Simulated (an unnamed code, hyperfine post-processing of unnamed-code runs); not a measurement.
# LiMnF4: working out a paramagnetic 7Li shift

A spin-polarised calculation (DFT, PBEsol+U, plane-wave PAW, default files (PAW set soft_2), collinear spin, scalar-relativistic; the unnamed code) with all Mn moments parallel (S = 2 each) puts a spin density ρ↑ − ρ↓ of 0.006143 e/Å³, counted along the moments, at one Li nucleus (8 Mn through links of 129 to 131° (8)). Take g = 2, spin-only moments and Θ = 0 K (a pure Curie law); γ/2π of 7Li is 16.5483 MHz/T.

**Task.** Find the contact field, the hyperfine constant and the contact shift at 320 K and 380 K, supposing that the crystal is a paramagnet with these local moments at both.

1. A spin density ρ_s carries a moment density μB ρ_s, and the contact field is B_c = (2μ₀/3) μB ρ_s. For 1 e/Å³ that is 7.769 T, so B_c = 0.04772 T.

2. With H = A S·I summed over the ions, A = γB_c/(2πS) = 16.5483 × 0.04772 / 2 = 0.395 MHz.

3. In a field B0 the paramagnet reaches only a fraction of saturation, M/M_sat = g μB (S + 1) B0 / [3 k_B (T − Θ)]. At 320 K this is 4.1982e-03 per tesla, or 2.96 % at 7.05 T.

4. The shift is that fraction of B_c over B0, so B0 drops out: δ = 0.04772 × 4.1982e-03 × 10⁶ = 200 ppm at 320 K.

5. At 380 K it scales by (320 − Θ)/(380 − Θ) = 0.842, to 169 ppm.

6. The sign says that the spin at the nucleus is parallel to the Mn moments, as where half-filled orbitals delocalise onto the site. Over this level and the 2 others of the session's ladder with the same moment and an open gap (any hybrids aside), the field runs from 0.0400 to 0.0548 T. Spin flips in this cell gave a rough Θ of 89 K, not relied on, which would scale the first shift by 1.38. Orbital and pseudocontact parts are not included.

Cost of the run (unnamed code, SCF and fields at the nuclei, PBEsol+U, spin-polarised, LiMnF4, 12 atoms, k-mesh 5×5×5, cutoff 420 eV): 12 s of wall time on 4 threads of Arm Neoverse V2, shared host.

[Hosts, paths, dates, database ids (printed as entryN), source tags and the programs' standing remarks are cut or masked in the printed files.]
